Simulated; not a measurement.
# Sensitivity of the G0W0 gap of GaP (F-43m)

A base run on GaP (F-43m), then changed inputs.

Calculated with an electronic-structure code; G0W0 on PBE, plane waves, PAW; PAW set soft_1.

## (1) The structure

Symmetry: F-43m, No. 216, cubic system. Conventional cell: a = 5.451 Å, b = 5.451 Å, c = 5.451 Å, α = 90.00°, β = 90.00°, γ = 90.00°. Nearest to Ga lie 4 P at 2.36 Å. P has 4 Ga at 2.36 Å nearest. Farther neighbours are not listed.

The cell and positions come from the Crystallography Open Database and are kept as given unless a step says otherwise.

## (2) The base run: 6×6×6 mesh, 91 empty bands, screening to 100 eV, PAW set soft_1 files

Now the one-shot GW correction: screening in the RPA, then the self-energy of the levels asked for. This step takes PAW set soft_1 files.

input.yaml reads:

```yaml
crystal:
  lattice:
    - [0.0, 2.72525, 2.72525]
    - [2.72525, 0.0, 2.72525]
    - [2.72525, 2.72525, 0.0]
  atoms:
    - { symbol: Ga, position: [0.0, 0.0, 0.0] }
    - { symbol: P, position: [0.25, 0.25, 0.25] }
kpoints:
  mp_grid: { grid: [6, 6, 6] }
hamiltonian:
  xc: pbe
  pseudopotentials: { kind: paw, paw: { folder: soft_1 } }
scf:
  occupations: { method: fixed }
gw:
  n_empty_bands: 91
  ecut_chi: 100
  qp_bands: [v2, c2]
  qp_kpoints: band_edges
  screening: { model: contour_deformation }
```

Started as:

```sh
dft run input.yaml --threads 3 --pin off --max-ram 92160MiB --backend cuda --events-out ev --progress --plain --runs-dir out --devices 1 --max-vram 13GiB
```

Numbers of over 12 decimals in the logs are rounded to 6 here.

What it wrote:

```text
GPUs: using 1 of 1 available (devices: 1).
Engine: dft, x86_64-unknown-linux-gnu
Pseudopotentials: kind: paw
Pseudopotential: Ga, paw, valence charge 13, recommended cutoff 420 eV (normal), soft_1/Ga.paw
Pseudopotential: P, paw, valence charge 5, recommended cutoff 420 eV (normal), soft_1/P.paw
Functional definition: PBE
  parameter kappa = 0.804
  parameter beta = 0.066725
  exchange = pbe_x(kappa = kappa, mu = beta*pi^2/3)
  correlation = pbe_c(beta = beta)
device memory: the entry about to start is reckoned to put 0.4 GiB on a device that reports 39.3 GiB free (of which the cap on the GPU budget leaves the run 13.0 GiB)
GPU FFT provider: cuFFT
GPU libraries: cuBLAS 13.8.2, cuFFT 12.4.0, cuSOLVER 12.3.4
Crystal: 2 atoms, lattice volume = 40.481 Å³
Basis set: ecut = 420 eV, 749 PW (Γ)
Bands: 13, of which v1, the nominal top of the filled ones, is band 9 counted from 1 (8 counted from 0)
Symmetry: 24 space group operations
Space group: F-43m (ITA 216), of the structure as read, at distance tolerance 3.4e-5 Å
k-points: 16 of 216 (time reversal used)
Non-local potential: Ga, projectors of the file, l = 0: 2, l = 1: 2, l = 2: 3, l = 3: 1
Non-local potential: P, projectors of the file, l = 0: 2, l = 1: 2, l = 2: 1
PAW form: soft (Blöchl's): semilocal exchange-correlation on the pseudo side does not see the compensation charge
PAW one-centre angular grid: Ga, 590 points (default); XC on 64 Gauss nodes
PAW one-centre angular grid: P, 110 points (default); XC on 64 Gauss nodes
Initial density: superposition of atomic densities (chi_scale 0.1, normalization cell, long waves kept (reshape's long-wave potential 0.00 eV rms))
Initial wavefunctions: pseudopotential atomic-orbital guess
GPU buffer pool allocated for 19683 grid points (all kernels)
GPU transforms: local potential and band sums: pruned to the plane-wave sphere, on 25×25×25
Functional: x = pbe(κ = 0.804, μ = 0.219515), c = pbe(β = 0.066725)
SCF iter   1: F=—  HF=-4539.690141 eV  |F-HF|=—  |Δ(HF+E_count)|=         —  Δρ=4.67e-2  dr2=7.13e-1  ethr=3.10e-3  ⟨swp⟩=5.0  Hψ=1128  notcnv=0  defer=26
preconditioner: auto → none  [insulator: Δε(μ)=1.933 eV  Ē_g=15.338 eV  n_scr=14 (ndim 8)  ℏωp=24.8 eV  f_vac=0.000  ε∞_Penn≈3.6]
SCF iter   2: F=—  HF=-4539.545829 eV  |F-HF|=—  |Δ(HF+E_count)|=   1.44e-1  Δρ=2.18e-2  dr2=1.03e-1  ethr=3.10e-3  ⟨swp⟩=2.2  Hψ=406  notcnv=0  defer=25
SCF iter   3: F=—  HF=-4539.542602 eV  |F-HF|=—  |Δ(HF+E_count)|=   3.23e-3  Δρ=5.62e-3  dr2=1.19e-2  ethr=5.75e-4  ⟨swp⟩=3.0  Hψ=388  notcnv=0  defer=27
SCF iter   4: F=—  HF=-4539.539609 eV  |F-HF|=—  |Δ(HF+E_count)|=   2.99e-3  Δρ=2.24e-3  dr2=8.23e-4  ethr=6.62e-5  ⟨swp⟩=2.5  Hψ=403  notcnv=0  defer=26
[...]
E_nonlocal   = -60.041374
  E_hartree    = 1014.885530
  E_xc         = -136.380180
  E_vxc        = -117.215112  (∫ρ·V_xc dr)
  E_paw        = -2550.333779  (= ΣΔE_a)
  E_vpaw       = -415.887879  (= ΣTr[D̂ρ^β])
  E_aug_tail   = -0.000212  (compensation charges beyond the density's cutoff)
  E_ewald      = -1312.644944
  E_smearing   = -0.000000  (= −TS)
  E_closure    = 0.000000  (closes the sum)
  Σ components = -4539.539208   (vs F -4539.539208, Δ=0.00e0)
--- Band table (eV; the first three rows and the last of 16) ---
  k-point 0: bands = [... 5 lower, -5.4139, 7.0788, 7.0788, 7.0788, 8.9069, 10.9607, 10.9607, 10.9607]
  k-point 1: bands = [... 5 lower, -5.0574, 4.6919, 6.7076, 6.7076, 9.4924, 11.5091, 11.5091, 12.1044]
  k-point 2: bands = [... 5 lower, -4.1096, 1.8715, 6.1714, 6.1714, 8.9772, 11.8859, 11.8859, 14.6761]
  k-point 15: bands = [... 5 lower, -2.3773, 0.4726, 3.7027, 3.8151, 10.5542, 10.7246, 14.6266, 14.6495]
--- G₀W₀: contour deformation, 6 samples at zero and on the imaginary axis and 2 off it, 216 q-points, 91 empty bands' worth ---
  eigenvalues of the whole cell's RPA ε∞ on this k-mesh (on a slab, of 1 + 4πα/V) = 12.1556, 12.1556, 12.1556; static W/v taken at q = 0 is 0.082266
  bands read: the sum over 100 bands ends inside a degenerate multiplet in 4 slots, whose members it reads at an even weight; the widest, k=0: bands 99 to 101 (counted from 1) at 2/3 each
  gw.qp_kpoints: band_edges: 9 of 16 stored k-points solved, in 1 pass; an edge of the gap read off the rows below is read off those points alone
    valence top: of the k-points left out ik 8 came nearest to being solved in a further pass, in band 9 (counted from 1, as in the quasiparticle table): it holds the edge there only if its correction is more favourable than any solved in that band by at least 0.513 eV; those differ by 0.123 eV
    conduction bottom: of the k-points left out ik 11 came nearest to being solved in a further pass, in band 10 (counted from 1, as in the quasiparticle table): it holds the edge there only if its correction is more favourable than any solved in that band by at least 0.856 eV; those differ by 0.438 eV
    ik  band        ε_KS         Σx   Σc(E_QP)       V_xc       Z   E_QP_lin       E_QP  E_QP is
     0     8      7.0788   -17.1492     1.2994   -15.4018  0.7659     6.6287     6.6308  root
     0     9      7.0788   -17.1492     1.2994   -15.4018  0.7659     6.6287     6.6308  root
     0    10      8.9069   -10.7786    -4.0361   -15.2416  0.7784     9.3357     9.3337  root
     0    11     10.9607    -7.4683    -4.2813   -12.0284  0.7732    11.2406    11.2395  root
     1     8      6.7076   -16.8314     1.3878   -14.9800  0.7645     6.2416     6.2440  root
     1     9      6.7076   -16.8314     1.3878   -14.9800  0.7645     6.2416     6.2440  root
     1    10      9.4924    -9.4843    -4.0573   -13.9014  0.7773     9.8537     9.8521  root
     1    11     11.5091    -7.5971    -4.4551   -12.3422  0.7660    11.8006    11.7993  root
[...]
12     8      4.3940   -16.0083     2.2687   -13.1681  0.7422     3.8162     3.8226  root
    12     9      4.3940   -16.0083     2.2687   -13.1681  0.7422     3.8162     3.8226  root
    12    10      8.7295    -6.9039    -3.6981   -10.5911  0.7928     8.7185     8.7185  root
    12    11      8.9004    -7.9337    -3.7983   -11.8975  0.7852     9.0662     9.0659  root
[key lines of the parts left out:]
SCF converged after 7 iterations
Free energy (F): -4539.539208 eV
Fermi energy:    7.078763 eV
```

Wall time 14 s (1 × NVIDIA H100 80GB HBM3 (shared by 6 runs) with 3 threads of AMD EPYC 7R13 (Zen 3), shared host); peak memory 1 GiB.

In the SCF lines HF is the Harris–Foulkes energy and dr2 the Hartree energy of the density residual, in eV; the loop may stop once dr2 is under the threshold and the program's other checks hold. Hψ counts applications of the Hamiltonian.

Numbers from this step:

```yaml
bands_summed: 100
rpa_eps_infinity_on_this_mesh_eigenvalues: 12.16, 12.16, 12.16
plane_waves_in_the_screening_matrix: 89
q_points_in_the_mesh: 216
g0w0_gap_on_the_mesh: 2.088 eV
k_of_the_valence_top: 0, 0, 0
k_of_the_conduction_bottom: 0, -0.5, -0.5
starting_gap_on_the_mesh: 1.651 eV
z_at_the_valence_top: 0.7659
z_at_the_conduction_bottom: 0.7928
least_direct_g0w0_gap_on_the_computed_points: 2.703 eV
```

The gap on the mesh goes from 1.65 eV to 2.09 eV, a correction of +0.44 eV. Between the two edge states, bare exchange in place of the xc potential would open the gap by 5.43 eV, and correlation takes back 5.00 eV.

## (3) Variant: potentials

Other atomic data (norm-conserving) test the pseudisation: the cutoff goes from 420 to 1088.46 eV, with the same valence electrons.

This step: G0W0 on PBE, plane waves, norm-conserving pseudopotentials.

Edit input.yaml of step 2 so:

```diff
@@ -12,3 +12,3 @@
   xc: pbe
-  pseudopotentials: { kind: paw, paw: { folder: soft_1 } }
+  pseudopotentials: { kind: nc }
 scf:
```

What it wrote:

```text
GPUs: using 1 of 1 available (devices: 1).
[...]
GPU FFT provider: cuFFT
GPU libraries: cuBLAS 13.8.2, cuFFT 12.4.0, cuSOLVER 12.3.4
Crystal: 2 atoms, lattice volume = 40.481 Å³
Basis set: ecut = 1088.45545 eV, 3287 PW (Γ)
Bands: 13, of which v1, the nominal top of the filled ones, is band 9 counted from 1 (8 counted from 0)
Symmetry: 24 space group operations
[...]
k-points: 16 of 216 (time reversal used)
[...]
GPU buffer pool allocated for 91125 grid points (all kernels)
[...]
SCF iter   1: F=—  HF=-2270.341466 eV  |F-HF|=—  |Δ(HF+E_count)|=         —  Δρ=3.85e-2  dr2=6.60e-1  ethr=3.10e-3  ⟨swp⟩=5.1  Hψ=1118  notcnv=0  defer=26
[...]
SCF iter   8: F=-2270.197770 eV  HF=-2270.197770 eV  |F-HF|=1.67e-9  |Δ(HF+E_count)|=   7.77e-8  Δρ=3.30e-6  dr2=2.92e-9  ethr=5.56e-10  ⟨swp⟩=6.9  Hψ=1165  notcnv=0
SCF 1 converged in 8 iterations: F = -2270.197770 eV  dr2 = 2.92e-9
[...]
0     8      7.6190   -17.1435     1.3030   -15.3977  0.7658     7.1742     7.1762  root
     0     9      7.6190   -17.1435     1.3030   -15.3977  0.7658     7.1742     7.1762  root
     0    10      9.4338   -10.8336    -4.0234   -15.3007  0.7784     9.8796     9.8774  root
     0    11     11.5056    -7.4673    -4.2891   -12.0336  0.7730    11.7839    11.7828  root
     1     8      7.2485   -16.8221     1.3907   -14.9733  0.7644     6.7881     6.7904  root
     1     9      7.2485   -16.8221     1.3907   -14.9733  0.7644     6.7881     6.7904  root
     1    10     10.0268    -9.5169    -4.0514   -13.9404  0.7772    10.4006    10.3989  root
     1    11     12.0534    -7.5998    -4.4622   -12.3504  0.7658    12.3432    12.3419  root
[...]
12     8      4.9363   -15.9786     2.2695   -13.1463  0.7421     4.3674     4.3736  root
    12     9      4.9363   -15.9786     2.2695   -13.1463  0.7421     4.3674     4.3736  root
    12    10      9.2720    -6.9012    -3.7005   -10.5881  0.7927     9.2584     9.2584  root
    12    11      9.4419    -7.9336    -3.7985   -11.9070  0.7851     9.6171     9.6168  root
[key lines of the parts left out:]
SCF converged after 8 iterations
Free energy (F): -2270.197770 eV
Fermi energy:    7.619005 eV
```

The job ended after 17 s (1 × NVIDIA H100 80GB HBM3 (shared by 6 runs) with 3 threads; peak memory 1.1 GiB).

The G0W0 gap on the mesh is 2.082 eV.

Against the base:

```tsv
setting	base	variant
files	PAW set soft_1	norm-conserving
```

```tsv
quantity	variant	base
starting gap on the mesh	1.653	1.651
G0W0 gap on the mesh	2.082	2.088
least direct G0W0 gap on the computed points	2.701	2.703
Z at the valence top	0.766	0.766
Z at the conduction bottom	0.793	0.793
```

## (4) Variant: potentials

This step: G0W0 on PBE, plane waves, PAW.

Edit input.yaml of step 3 so:

```diff
@@ -12,3 +12,3 @@
   xc: pbe
-  pseudopotentials: { kind: nc }
+  pseudopotentials: { kind: paw, source: dft }
 scf:
```

What it wrote:

```text
GPUs: using 1 of 1 available (devices: 1).
[...]
GPU FFT provider: cuFFT
GPU libraries: cuBLAS 13.8.2, cuFFT 12.4.0, cuSOLVER 12.3.4
Crystal: 2 atoms, lattice volume = 40.481 Å³
Basis set: ecut = 1020 eV, 2975 PW (Γ)
Bands: 17, of which v1, the nominal top of the filled ones, is band 13 counted from 1 (12 counted from 0)
Symmetry: 24 space group operations
[...]
k-points: 16 of 216 (time reversal used)
[...]
GPU buffer pool allocated for 91125 grid points (all kernels)
[...]
SCF iter   1: F=—  HF=-9170.661844 eV  |F-HF|=—  |Δ(HF+E_count)|=         —  Δρ=3.86e-2  dr2=6.43e-1  ethr=3.10e-3  ⟨swp⟩=5.2  Hψ=1300  notcnv=0  defer=17
[...]
SCF iter   7: F=-9170.519982 eV  HF=-9170.519982 eV  |F-HF|=9.69e-9  |Δ(HF+E_count)|=   1.06e-6  Δρ=1.02e-5  dr2=2.29e-8  ethr=3.85e-10  ⟨swp⟩=8.7  Hψ=1706  notcnv=0
SCF 1 converged in 7 iterations: F = -9170.519982 eV  dr2 = 2.29e-8
[...]
0    12      7.8742   -17.1485     1.3143   -15.4009  0.7662     7.4390     7.4409  root
     0    13      7.8742   -17.1485     1.3143   -15.4009  0.7662     7.4390     7.4409  root
     0    14      9.7045   -10.8146    -4.0275   -15.2637  0.7785    10.1280    10.1261  root
     0    15     11.7576    -7.4574    -4.2830   -12.0209  0.7732    12.0393    12.0381  root
     1    12      7.5033   -16.8302     1.4010   -14.9791  0.7647     7.0509     7.0531  root
     1    13      7.5033   -16.8302     1.4010   -14.9791  0.7647     7.0509     7.0531  root
     1    14     10.2901    -9.4973    -4.0519   -13.9091  0.7774    10.6515    10.6499  root
     1    15     12.3060    -7.5873    -4.4558   -12.3346  0.7655    12.5990    12.5976  root
[...]
12    12      5.1900   -16.0062     2.2762   -13.1678  0.7422     4.6216     4.6278  root
    12    13      5.1900   -16.0062     2.2762   -13.1678  0.7422     4.6216     4.6278  root
    12    14      9.5260    -6.9059    -3.6951   -10.5923  0.7929     9.5173     9.5173  root
    12    15      9.6969    -7.9256    -3.7951   -11.8940  0.7853     9.8705     9.8702  root
[key lines of the parts left out:]
SCF converged after 7 iterations
Free energy (F): -9170.519982 eV
Fermi energy:    7.874222 eV
```

It took 18 s on 1 × NVIDIA H100 80GB HBM3 (shared by 6 runs) with 3 threads; peak memory 1.1 GiB; 21 s of CPU time.

The G0W0 gap on the mesh is 2.076 eV.

Against the base:

```tsv
setting	base	variant
files	PAW set soft_1	hard PAW
```

```tsv
quantity	variant	base
starting gap on the mesh	1.652	1.651
G0W0 gap on the mesh	2.076	2.088
least direct G0W0 gap on the computed points	2.685	2.703
Z at the valence top	0.766	0.766
Z at the conduction bottom	0.793	0.793
```

## (5) Variant: frequency model

A plasmon pole stands in for the full frequency dependence of the screening; this run shows what that costs in accuracy.

This step: G0W0 on PBE, plane waves, PAW; PAW set soft_1.

input.yaml, the sections that differ from step 4:

```yaml
hamiltonian:
  xc: pbe
  pseudopotentials: { kind: paw, paw: { folder: soft_1 } }
gw:
  n_empty_bands: 91
  ecut_chi: 100
  qp_bands: [v2, c2]
  qp_kpoints: band_edges
  screening: { model: godby_needs }
# crystal, kpoints, scf: as in step 4
```

What it wrote:

```text
GPUs: using 1 of 1 available (devices: 1).
[...]
GPU FFT provider: cuFFT
GPU libraries: cuBLAS 13.8.2, cuFFT 12.4.0, cuSOLVER 12.3.4
Crystal: 2 atoms, lattice volume = 40.481 Å³
Basis set: ecut = 420 eV, 749 PW (Γ)
Bands: 13, of which v1, the nominal top of the filled ones, is band 9 counted from 1 (8 counted from 0)
Symmetry: 24 space group operations
[...]
k-points: 16 of 216 (time reversal used)
[...]
GPU buffer pool allocated for 19683 grid points (all kernels)
[...]
SCF iter   1: F=—  HF=-4539.690141 eV  |F-HF|=—  |Δ(HF+E_count)|=         —  Δρ=4.67e-2  dr2=7.13e-1  ethr=3.10e-3  ⟨swp⟩=5.0  Hψ=1128  notcnv=0  defer=26
[...]
SCF iter   7: F=-4539.539208 eV  HF=-4539.539208 eV  |F-HF|=1.69e-8  |Δ(HF+E_count)|=   1.19e-7  Δρ=5.34e-6  dr2=9.94e-9  ethr=5.56e-10  ⟨swp⟩=6.0  Hψ=1136  notcnv=0
SCF 1 converged in 7 iterations: F = -4539.539208 eV  dr2 = 9.94e-9
[...]
0     8      7.0788   -17.1492     1.3034   -15.4018  0.7788     6.6337     6.6348  root
     0     9      7.0788   -17.1492     1.3034   -15.4018  0.7788     6.6337     6.6348  root
     0    10      8.9069   -10.7786    -4.0196   -15.2416  0.7891     9.3515     9.3502  root
     0    11     10.9607    -7.4683    -4.2704   -12.0284  0.7911    11.2510    11.2504  root
     1     8      6.7076   -16.8314     1.3888   -14.9800  0.7784     6.2438     6.2450  root
     1     9      6.7076   -16.8314     1.3888   -14.9800  0.7784     6.2438     6.2450  root
     1    10      9.4924    -9.4843    -4.0444   -13.9014  0.7901     9.8659     9.8650  root
     1    11     11.5091    -7.5971    -4.4351   -12.3422  0.7875    11.8200    11.8192  root
[...]
12     8      4.3940   -16.0083     2.2305   -13.1681  0.7686     3.7814     3.7843  root
    12     9      4.3940   -16.0083     2.2305   -13.1681  0.7686     3.7814     3.7843  root
    12    10      8.7295    -6.9039    -3.7235   -10.5911  0.8044     8.6931     8.6931  root
    12    11      8.9004    -7.9337    -3.8005   -11.8975  0.7975     9.0639     9.0637  root
[key lines of the parts left out:]
SCF converged after 7 iterations
Free energy (F): -4539.539208 eV
Fermi energy:    7.078763 eV
```

It took 21 s on 1 × NVIDIA H100 80GB HBM3 (shared by 6 runs) with 3 threads; peak memory 1.1 GiB; 26 s of CPU time.

The G0W0 gap on the mesh is 2.058 eV.

Against the base:

```tsv
setting	base	variant
frequency model	contour deformation	plasmon pole
```

```tsv
quantity	variant	base
starting gap on the mesh	1.651	1.651
G0W0 gap on the mesh	2.058	2.088
least direct G0W0 gap on the computed points	2.715	2.703
Z at the valence top	0.779	0.766
Z at the conduction bottom	0.804	0.793
```

## (6) What came out

| Property | Result |
| --- | --- |
| base | 2.09 eV, 14 s |
| potentials | 2.08 eV, 17 s |
| potentials | 2.08 eV, 18 s |
| frequency model | 2.06 eV, 21 s |

In words: Potentials: the gap moves by −0.01 eV (the plane-wave cutoff goes from 420 to 1088.46 eV). Potentials: the gap moves by −0.01 eV (the plane-wave cutoff goes from 420 to 1020 eV). Frequency model: the gap moves by −0.03 eV. All runs here use a coarse mesh and modest cutoffs; they test settings and are not final values. The many-body steps are scalar-relativistic: spin-orbit coupling is not in them.

[Paths, hosts, dates, memory and timing lines, banners, echoed tables and standing remarks are left out of the program output.]

[Logs are printed without paths, hosts, clocks, repeated set-up lines and the standing remarks that a program may print on its own settings, such as how far it seeks lower states.]

[Runs of the session that timed out or met a known fault of the program may be left out.]

[Cells called generated may have been cut or substituted from an entry of the Crystallography Open Database or the Materials Project.]

[Hosts, paths, dates, database ids (printed as entryN), source tags and the programs' standing remarks are cut or masked in the printed files.]
